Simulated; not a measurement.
## Debugging a many-body input for LiBH4 (Ama2)

Aim: the G0W0 gap of LiBH4 (Ama2). The first input has a fault.

Program: an electronic-structure code. Level of theory: G0W0 on PBE, plane waves, PAW. Results are calculated unless marked as measured.

**1. Starting point**

The structure is orthorhombic, space group Ama2 (No. 40). The conventional cell has a = 6.395 Å, b = 5.632 Å, c = 5.579 Å, α = 90.00°, β = 90.00°, γ = 90.00°. Li has 8 H at 2.04 to 2.24 Å and 4 B at 2.52 to 2.58 Å nearest. Nearest to B lie 4 H at 1.22 to 1.23 Å and 4 Li at 2.52 to 2.58 Å. Nearest to H lie 1 B at 1.23 Å and 3 H at 1.98 to 2.03 Å and 1 Li at 2.09 Å. Nearest to H lie 1 B at 1.22 Å. H has 1 B at 1.22 Å and 4 H at 1.92 to 2.06 Å and 2 Li at 2.04 Å nearest. Farther neighbours are not listed.

The cell and positions are those that the Materials Project relaxed with its own functionals (PBE, PBE+U or r2SCAN), kept fixed. The default PAW set here is soft_2. Its files were made with PBE.

**2. First try**

input.yaml

```yaml
crystal:
  lattice:
    - [6.395167, 0.0, 0.0]
    - [0.0, 2.815843, 2.789496]
    - [0.0, -2.815843, 2.789496]
  atoms:
    - { symbol: Li, position: [0.5, 0.005481, 0.005481] }
    - { symbol: Li, position: [0.0, 0.005481, 0.005481] }
    - { symbol: B, position: [0.75, 0.514749, 0.981264] }
    - { symbol: B, position: [0.25, 0.981264, 0.514749] }
    - { symbol: H, position: [0.594836, 0.52733, 0.163225] }
    - { symbol: H, position: [0.405164, 0.163225, 0.52733] }
    - { symbol: H, position: [0.905164, 0.52733, 0.163225] }
    - { symbol: H, position: [0.094836, 0.163225, 0.52733] }
    - { symbol: H, position: [0.75, 0.738911, 0.773245] }
    - { symbol: H, position: [0.25, 0.773245, 0.738911] }
    - { symbol: H, position: [0.75, 0.256414, 0.810946] }
    - { symbol: H, position: [0.25, 0.810946, 0.256414] }
kpoints:
  mp_grid: { grid: [2, 4, 4] }
hamiltonian:
  xc: pbe
scf:
  occupations: { method: fixed }
gw:
  n_empty_bands: 106
  ecut_chi: 60
  qp_bands: [v4, c4]
  qp_kpoints: band_edges
  screening: { model: contour_deformation }
  q_mesh: [3, 5, 5]
```

Command:

```bash
$ dft run input.yaml --threads 3 --pin off --max-ram 64512MiB --backend cuda --events-out ev --progress --plain --runs-dir out --devices 1 --max-vram 24GiB  # rebuilt from the run's record
```

Numbers of over 12 decimals in the logs are rounded to 6 here.

Output:

```text
Error: 3 input errors — fix all and re-run
  1. invalid value for `gw.q_mesh`: axis 0: q-mesh dimension 3 must divide 2, the k-mesh dimension that kpoints.mp_grid.grid gives — every k−q must land on a point of the k-mesh
  2. invalid value for `gw.q_mesh`: axis 1: q-mesh dimension 5 must divide 4, the k-mesh dimension that kpoints.mp_grid.grid gives — every k−q must land on a point of the k-mesh
  3. invalid value for `gw.q_mesh`: axis 2: q-mesh dimension 5 must divide 4, the k-mesh dimension that kpoints.mp_grid.grid gives — every k−q must land on a point of the k-mesh
```

The job ended after 0.03 s (3 threads of AMD EPYC 7R13 (Zen 3), shared host; peak memory 0.06 GiB).

**What went wrong?**

The program refused the input before any cycle.

The program's message: “Error: 3 input errors — fix all and re-run”

The fault: q mesh that doesn't divide the k mesh. Each q must join two points of the k mesh.

**3. A better input**

G0W0 replaces the xc potential by the self-energy, built once from these orbitals. Only a window of levels is corrected, while the sums run over the empty bands that the input names.

input.yaml, as its differences from that of step 2:

```diff
@@ -25,4 +25,4 @@
 gw:
-  n_empty_bands: 106
-  ecut_chi: 60
+  n_empty_bands: 68
+  ecut_chi: 45
   qp_bands: [v4, c4]
@@ -30,2 +30 @@
   screening: { model: contour_deformation }
-  q_mesh: [3, 5, 5]
```

Output:

```text
GPUs: using 1 of 1 available (devices: 1).
[...]
device memory: the entry about to start is reckoned to put 0.7 GiB on a device that reports 66.6 GiB free (of which the cap on the GPU budget leaves the run 24.0 GiB)
GPU FFT provider: cuFFT
GPU libraries: cuBLAS 13.8.2, cuFFT 12.4.0, cuSOLVER 12.3.4
Crystal: 12 atoms, lattice volume = 100.465 Å³
Basis set: ecut = 420 eV, 1981 PW (Γ)
Bands: 22, of which v1, the nominal top of the filled ones, is band 10 counted from 1 (9 counted from 0)
Symmetry: 4 space group operations
[...]
k-points: 14 of 32 (time reversal used)
[...]
GPU buffer pool allocated for 32805 grid points (all kernels)
GPU transforms: local potential and band sums: pruned to the plane-wave sphere, on 45×27×27
[...]
SCF iter   1: F=—  HF=-851.973997 eV  |F-HF|=—  |Δ(HF+E_count)|=         —  Δρ=1.08e-3  dr2=7.92e-4  ethr=1.77e-3  ⟨swp⟩=4.6  Hψ=1343  notcnv=0  defer=129
[...]
0     7     -2.9118   -16.9894     2.9050   -12.5489  0.8069    -4.4745    -4.4472  root
     0     8     -2.3305   -17.1758     2.7317   -13.0101  0.8130    -3.7859    -3.7644  root
     0     9     -2.2564   -17.1484     2.7031   -13.0458  0.8139    -3.6758    -3.6559  root
     0    10     -2.1805   -17.0884     2.6826   -13.0147  0.8141    -3.5912    -3.5715  root
     0    11      4.2108    -3.8435    -3.0803    -7.9814  0.8489     5.2772     5.2683  root
     0    12      5.2121    -4.8624    -3.3302    -9.3235  0.8389     6.3545     6.3430  root
     0    13      6.4673    -3.8837    -3.3078    -8.4711  0.8445     7.7616     7.7468  root
     0    14      6.6497    -3.5191    -3.4043    -8.3622  0.8435     8.1079     8.0884  root
[...]
13    11      4.1153    -3.7332    -2.9497    -7.6560  0.8505     5.0958     5.0883  root
    13    12      4.1153    -3.7332    -2.9497    -7.6560  0.8505     5.0958     5.0883  root
    13    13      6.6772    -3.6199    -3.2769    -8.0945  0.8430     7.8884     7.8749  root
    13    14      6.6772    -3.6199    -3.2769    -8.0945  0.8430     7.8884     7.8749  root
[key lines of the parts left out:]
SCF converged after 6 iterations
Free energy (F): -851.974743 eV
Fermi energy:    -2.101070 eV
```

Elapsed: 9.1 s, on 1 × NVIDIA H100 80GB HBM3 (shared by 3 runs) with 3 threads; peak memory 1.1 GiB.

In the SCF lines HF is the Harris–Foulkes energy and dr2 the Hartree energy of the density residual, in eV; the loop may stop once dr2 is under the threshold and the program's other checks hold. Hψ counts applications of the Hamiltonian.

Numbers from this step:

```
bands summed                                 : 78
RPA ε∞ on this mesh (eigenvalues)            : 2.444, 2.465, 2.470
plane waves in the screening matrix          : 67
q-points in the mesh                         : 32
G0W0 gap on the mesh                         : 7.652 eV
k of the valence top                         : 0, 0, 0.25
k of the conduction bottom                   : 0, -0.5, -0.5
starting gap on the mesh                     : 5.416 eV
Z at the valence top                         : 0.8140
Z at the conduction bottom                   : 0.8544
least direct G0W0 gap on the computed points : 8.611 eV
```

The gap on the mesh goes from 5.42 eV to 7.65 eV, a correction of +2.24 eV. Between the two edge states, bare exchange in place of the xc potential would open the gap by 7.85 eV, and correlation takes back 5.62 eV.

**4. Outcome**

```
first try  : refused after 0.03 s
better run : G0W0 gap on the mesh 7.65 eV (2×4×4 mesh, 68 empty bands, screening to 45 eV)
```

The second run differs in: empty bands, screening cutoff (eV) and q mesh. Bands and cutoff are finite, so the gap is not at the basis limit. The miss can reach some tenths of an eV and take either sign; the mesh is an error of its own. The 2×4×4 mesh is coarse for this cell (its supercell is 13 Å along the shortest edge). The RPA ε∞ on it, from the PBE start, is 2.44, 2.46 and 2.47; such meshes misread the long-range screening, most where the gap is narrow.

[Paths, hosts, dates, memory and timing lines, banners, echoed tables and standing remarks are left out of the program output.]

[Logs are printed without paths, hosts, clocks, repeated set-up lines and the standing remarks that a program may print on its own settings, such as how far it seeks lower states.]

[Runs of the session that timed out or met a known fault of the program may be left out.]

[Cells called generated may have been cut or substituted from an entry of the Crystallography Open Database or the Materials Project.]

[Hosts, paths, dates, database ids (printed as entryN), source tags and the programs' standing remarks are cut or masked in the printed files.]
